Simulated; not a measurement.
# CaO (Fm-3m): Sc_Ca, q = 0, part 2 of 2

Wanted: the geometry of Sc_Ca at charge 0 in CaO (Fm-3m), and the states that it brings. We take a cell of 54 host atoms with 1 Ca taken out and 1 Sc put in.

Plane-wave PAW DFT, r2SCAN; relaxation and single points of a defect supercell.

So far: The structure; Geometry, r2SCAN.

### Step 2. Geometry, r2SCAN (continued)

Level of this step: plane-wave PAW DFT, r2SCAN; relaxation of all atoms of a defect supercell; PAW set soft_1.

Relaxation path:

```
step  energy less that of the first step (eV)  largest force component (eV/Å)
   1                                   0.0000                          0.9695
   2                                  -0.0772                          1.1652
   3                                  -0.9268                          0.1773
   4                                  -0.9415                          0.1177
   5                                  -0.9488                          0.0578
   6                                  -0.9515                          0.0656
   7                                  -0.9539                          0.0327
   8                                  -0.9557                          0.0213
   9                                  -0.9566                          0.0242
  10                                  -0.9575                          0.0230
  11                                  -0.9581                          0.0206
  12                                  -0.9587                          0.0163
  13                                  -0.9590                          0.0114
  14                                  -0.9591                          0.0066
```

The atoms that moved most (Å, from the sites as typed, ahead of the random displacement, the mean shift of all atoms taken out):

```
atom      dx      dy      dz  length
 O28  -0.005  -0.003   0.182   0.182
 O50   0.004   0.003  -0.181   0.181
 O34  -0.106   0.000   0.005   0.106
 O44   0.105   0.000  -0.004   0.106
 O32   0.000   0.105  -0.003   0.105
 O46   0.000  -0.105   0.003   0.105
Ca53  -0.011  -0.012  -0.004   0.017
 Ca1   0.002   0.002   0.017   0.017
```

The largest force component ends at 0.0066 eV/Å, within the tolerance of 0.02 eV/Å. The energy fell by 0.96 eV, counted from the randomly displaced start.

Neighbours of Sc51 at the end:

```
atom  distance (Å)
 O28         2.216
 O50         2.217
 O34         2.292
 O44         2.292
 O32         2.293
 O46         2.293
Ca49         3.374
Ca53         3.374
 Ca9         3.376
Ca21         3.376
Ca37         3.381
Ca47         3.381
Ca13         3.381
Ca35         3.382
Ca33         3.385
Ca45         3.385
```

### Step 3. Single point on the relaxed structure

Defect states can disperse in a cell of this size, so the energy is taken again at a 2×2×2 shifted mesh, on the relaxed structure. This run also reports how far each state near the gap is spread, and the spin density at the nuclei.

The sampling is now a 2×2×2 shifted mesh.

q0_M1.point/input.yaml reads:

```yaml
crystal:
  checkpoint: "../q0_M1.relax.run"
  host: checkpoint
basis:
  ecutwfc: 500
  xc_grid: 2
hamiltonian:
  xc: r2scan
  pseudopotentials: { kind: paw, paw: { folder: soft_1 } }
kpoints:
  mp_grid: { grid: [2, 2, 2], shift: [0.5, 0.5, 0.5] }
magnetization:
  spin_polarized: true
  initial_magnetization: 1
  spin_locking: { lock_magnetization: hard }
scf:
  occupations: { method: fermi_dirac, width: 0.01 }
  max_iter: 80
output:
  forces: true
  eigenvalues: true
  charged_corrections:
    epsilon: 3.85
    static_epsilon: 16.67
    defect_position: [0.666667, 0.666667, 0.333333]
  eigenstates: { localisation: true }
  populations: true
  efg: {}
checkpoint:
  read: "../q0_M1.relax.run"
  write: "../q0_M1.point.run"
  compress: false
  write_wavefunctions: false
  write_every: 100000
```

Started as:

```
dft run input.yaml --threads 4 --pin off --max-ram 15073MiB --backend cpu --events-out ev --progress --plain --runs-dir out
```

Numbers of over 12 decimals in the logs are rounded to 6 here.

The program printed:

```text
[...]
crystal.checkpoint: the structure is that of <dir>, a `relax` run, at its step 14: its result, under r2scan at a charge of 0 e; 54 atoms read, 1 with a starting moment; crystal.structure_sha256 for this input is
[...]
Crystal: 54 atoms, lattice volume = 744.345 Å³
Basis set: ecut = 500 eV, 18883 PW (Γ), exchange–correlation on 150×150×150 points (8 copies of the dense FFT grid, shifted against one another)
Bands: 271, of which v1, the nominal top of the filled ones, is band 217 counted from 1 (216 counted from 0)
Symmetry: 1 space group operations
[...]
k-points: 4 of 8 (time reversal used)
[...]
Stability of the state it starts from, as read at its close in the collinear treatment: not read, because the mixer in use, unlike msr1, does not test its closes by its own steps (another_mixer); its run was given moments
Starting moments: Σ|m| = 1 μB on 1 of 54 sites; this step starts from the density that it was given
[...]
SCF iter  12: F=-64958.718368 eV  HF=-64958.718368 eV  |F-HF|=6.62e-10  |Δ(HF+E_count)|=   4.31e-9  Δρ=6.05e-7 (↑5.60e-7 ↓6.05e-7)  dr2=5.53e-9  dr2_τ=1.52e-10  dr2_m=1.20e-10  M=1.000 μB ∫|m|=1.110 μB  ethr=4.39e-12  ⟨swp⟩=2.5  Hψ=4424  notcnv=0
SCF 1 converged in 12 iterations: F = -64958.718368 eV  dr2 = 5.53e-9
[...]
this state was not tested for a lower state beside it, because the mixer in use, unlike msr1, does not test its closes by its own steps (another_mixer; see scf.mixing.algorithm and scf.lower_state_search)
SCF converged after 12 iterations
Magnetization: 1.0000 μB (217.0000 up, 216.0000 down)
Absolute magnetization: 1.1106 μB (∫|ρ↑−ρ↓|, with the PAW one-centre terms)
[...]
Per-site moments (μB) at R_I (Å): [(0.010233, 0.982375), (-0.00108455, 0.986246), (0.00778394, 0.987094), [... 51 left out ...]
Free energy (F): -64958.718368 eV
[...]
Internal energy: -64958.718266 eV  (E = F + TS)
E sigma→0 (E₀):  -64958.718317 eV
Entropy (-TS):   -0.000102 eV (-0.002 meV/atom)
Fermi energy:    11.782061 (↑ 11.840568, ↓ 9.560765) eV
[...]
--- Forces (eV/Å), atoms counted from 1 ---
  atom   1  Ca    -0.02154551    -0.02386053    -0.03732098
  atom   2  O      0.02199646     0.01805927    -0.01702272
  [... 6 atoms left out ...]
  atom   9  Ca    -0.07712480     0.08099618    -0.00596902
  [... 3 atoms left out ...]
  atom  13  Ca    -0.02315409     0.01785659     0.09982089
  [... 14 atoms left out ...]
  atom  28  O      0.02174537     0.01233454     0.06137109
  [... 3 atoms left out ...]
  atom  32  O     -0.00190500     0.24731096     0.01415256
  [... 1 atom left out ...]
  atom  34  O     -0.24053079     0.00170632    -0.02348751
  [... 9 atoms left out ...]
  atom  44  O      0.24417270    -0.00242558     0.02039691
  [... 1 atom left out ...]
  atom  46  O      0.00086025    -0.24864032    -0.01491784
  [... 2 atoms left out ...]
  atom  49  Ca    -0.08944072    -0.09140722    -0.03503996
  atom  50  O     -0.02063713    -0.01329883    -0.06523972
  atom  51  Sc     0.00143917     0.00242743     0.00212078
  [... 3 atoms left out ...]
  max |Σ_I F_I| component: 7.63e-2 eV/Å
--- PAW observables at the nuclei: V_zz in 10²¹ V/m², potentials from the cell's mean, atoms counted from 1 ---
  [... 16 lines on atoms farther from the defect left out ...]
  atom   9  Ca V_zz =    +0.656473   η = 0.3524   by run symmetry: allowed
            electrostatic potential = -2216.772987 V   contact ρ = 41613.814339 e/Å³   contact ρ_s (e/Å³): all electrons -0.024394, valence -0.000588
  [... 6 lines on atoms farther from the defect left out ...]
  atom  13  Ca V_zz =    +0.952469   η = 0.0358   by run symmetry: allowed
[...]
atom  28  O  V_zz =    +1.500748   η = 0.0099   by run symmetry: allowed
[...]
atom  32  O  V_zz =    +1.824158   η = 0.0119   by run symmetry: allowed
[...]
atom  34  O  V_zz =    +1.836028   η = 0.0082   by run symmetry: allowed
[...]
atom  44  O  V_zz =    +1.828071   η = 0.0082   by run symmetry: allowed
[...]
atom  46  O  V_zz =    +1.826692   η = 0.0102   by run symmetry: allowed
[...]
atom  49  Ca V_zz =    +0.667196   η = 0.3938   by run symmetry: allowed
[...]
atom  50  O  V_zz =    +1.501928   η = 0.0080   by run symmetry: allowed
[...]
atom  51  Sc V_zz =    -1.429443   η = 0.0628   by run symmetry: allowed
[...]
--- Band table (eV; the first three rows and the last of 8) ---
[...]
[... further k-points left out ...]
--- Löwdin populations: 54 sites ---
  site symbol       q [e]    m [muB]
     0     Ca      8.3350     0.0007
     1      O      7.3651    -0.0019
  [... 6 atoms left out ...]
     8     Ca      8.3311     0.0021
  [... 3 atoms left out ...]
    12     Ca      8.3303     0.0013
  [... 14 atoms left out ...]
    27      O      7.2219    -0.0035
  [... 3 atoms left out ...]
    31      O      7.2447    -0.0028
  [... 1 atom left out ...]
    33      O      7.2446    -0.0028
  [... 9 atoms left out ...]
    43      O      7.2446    -0.0028
  [... 1 atom left out ...]
    45      O      7.2449    -0.0028
  [... 2 atoms left out ...]
    48     Ca      8.3313     0.0020
    49      O      7.2221    -0.0035
    50     Sc      9.9932     0.3112
  [... 3 atoms left out ...]
  spilling = 0.019031 (of n_electrons = 433.000000)
```

Run time: 3.3 min. Hardware: 4 threads of Intel Xeon Platinum 8259CL at 2.50GHz (Skylake/Cascade Lake), shared host; peak memory 5.5 GiB.

In the SCF lines HF is the Harris–Foulkes energy and dr2 the Hartree energy of the density residual, in eV; the loop may stop once dr2 is under the threshold and the program's other checks hold. Hψ counts applications of the Hamiltonian.

Under r2SCAN at a 2×2×2 shifted mesh the largest force component on this structure is 0.25 eV/Å, so it isn't at rest in these settings.

From eigenstates.tsv, first k-point; energies on the run's zero. The participation number counts the atoms that a state is spread over, of 54; bands count from 0.

```
spin  band  energy (eV)  occupation  participation  largest share on  share
down   210        7.058        1.00           21.2               O26   0.07
down   211        7.061        1.00           19.6               O52   0.10
down   212        7.068        1.00           20.6               O48   0.08
down   213        7.195        1.00           26.0               O20   0.05
down   214        7.339        1.00           26.3               O26   0.05
down   215        7.339        1.00           26.6               O26   0.05
down   216       11.983        0.00           22.1              Sc51   0.17
down   217       11.989        0.00           23.5              Sc51   0.16
down   218       12.011        0.00           21.0              Sc51   0.18
down   219       12.510        0.00           37.1              Sc51   0.08
down   220       12.516        0.00           33.5              Sc51   0.10
  up   211        7.060        1.00           19.4               O52   0.10
  up   212        7.067        1.00           20.5               O48   0.08
  up   213        7.194        1.00           26.0               O20   0.05
  up   214        7.340        1.00           26.4               O26   0.05
  up   215        7.341        1.00           26.6               O26   0.05
  up   216       11.782        1.00            8.5              Sc51   0.32
  up   217       11.901        0.00           15.8              Sc51   0.22
  up   218       11.917        0.00           14.4              Sc51   0.24
  up   219       12.428        0.00           28.4              Sc51   0.11
  up   220       12.454        0.00           30.2              Sc51   0.12
  up   221       12.467        0.00           32.9              Sc51   0.10
```

Under r2SCAN at the first k-point of a 2×2×2 shifted mesh, the highest filled state is spin up, spread over 9 of 54 atoms, and the lowest empty one, 0.12 eV above it, is spin up, spread over 16 of 54 atoms.

Valence electrons by atom (Löwdin), nearest atoms first, with the excess over far atoms of the same element, which can also hold differences between inequivalent host sites (the log counts sites from 0):

```
atom  distance from the centre (Å)  electrons  excess
Sc51                          0.01      9.993       -
 O50                          2.21      7.222  -0.143
 O28                          2.22      7.222  -0.143
 O44                          2.29      7.245  -0.120
 O46                          2.29      7.245  -0.120
 O32                          2.29      7.245  -0.120
 O34                          2.30      7.245  -0.120
 Ca9                          3.37      8.331  -0.005
```

The largest moments in the atoms' spheres: Sc51 0.17, Ca9 0.01, Ca21 0.01, Ca49 0.01, Ca53 0.01, Ca19 0.01 μB.

Isotropic hyperfine couplings from the contact spin densities (Fermi contact term with core polarisation, no dipolar part), the largest:

```
atom  isotope  distance from the centre (Å)  contact spin density (e/Å³)  A (MHz)
Sc51     45Sc                          0.01                       -0.285    -46.0
 O32      17O                          2.29                      -0.0190      1.7
 O44      17O                          2.29                      -0.0190      1.7
 O46      17O                          2.29                      -0.0190      1.7
 O34      17O                          2.30                      -0.0189      1.7
 O28      17O                          2.22                      -0.0173      1.6
 O50      17O                          2.21                      -0.0173      1.6
Ca19     43Ca                          4.79                      -0.0309      1.4
Ca11     43Ca                          4.79                      -0.0308      1.4
 Ca7     43Ca                          4.79                      -0.0308      1.4
```

From the caveats of place-levels on the r2SCAN run of this state at a 2×2×2 shifted mesh, each cut to its opening words:

- charge 0 (1 μB): its alignment with the host at atomic sites is doubtful: the cell is too small to show whether the defect's potential has decayed: take a larger one
- charge 0 (1 μB): flagged: stability check not made

### Step 4. What came out

```json
{
 "charge": "0",
 "total moment": "1.00 μB, locked in the input",
 "energy gained in the first finished relaxation of this state as set up": "0.96 eV, from the randomly displaced start",
 "largest displacement from the ideal sites": "0.18 Å",
 "neighbours of Sc51": "O 2.22, O 2.22, O 2.29, O 2.29, O 2.29, O 2.29 Å",
 "move of Sc51 off its site": "0.00 Å",
 "highest filled state at the first k-point": "spin up, spread over 9 of 54 atoms",
 "lowest empty state at the first k-point": "0.12 eV above it, spin up, spread over 16 of 54 atoms"
}
```

In words: At charge 0 the cell relaxes by 0.96 eV from its start (a figure that depends in part on that start) in its first finished relaxation; after the last one (r2SCAN) atoms stand up to 0.18 Å from the ideal sites; at the first k-point the highest filled state is spread over 9 of 54 atoms and the lowest empty one lies 0.12 eV above it. place-levels (r2SCAN) holds charge 0 at 1 μB, and puts (+1/0) at 4.24 eV (no change of the lowest state) and (0/−1) at 4.23 eV (with band filling) (no change of the lowest state) above the valence top, with a gap of 4.20 eV. The energy fell by 0.959 eV from the randomly displaced start; against the sites as typed, O28 ends farthest off, by 0.18 Å, once the mean shift is taken out. Keep in mind: r2SCAN makes the gap too small and tends to spread out bound carriers; force components of up to 0.25 eV/Å remain in a run at the final settings.

[Logs are printed without paths, hosts, clocks, repeated set-up lines and the standing remarks that a program may print on its own settings, such as how far it seeks lower states.]

[Hosts, paths, dates, database ids (printed as entryN), source tags and the programs' standing remarks are cut or masked in the printed files.]

[A defect's name tells the site on which it was built; relaxed atoms can leave that site.]

[For some hosts the program warned that the k-mesh of the response run may be too coarse for force constants and the static dielectric constant; such warnings are not shown here.]
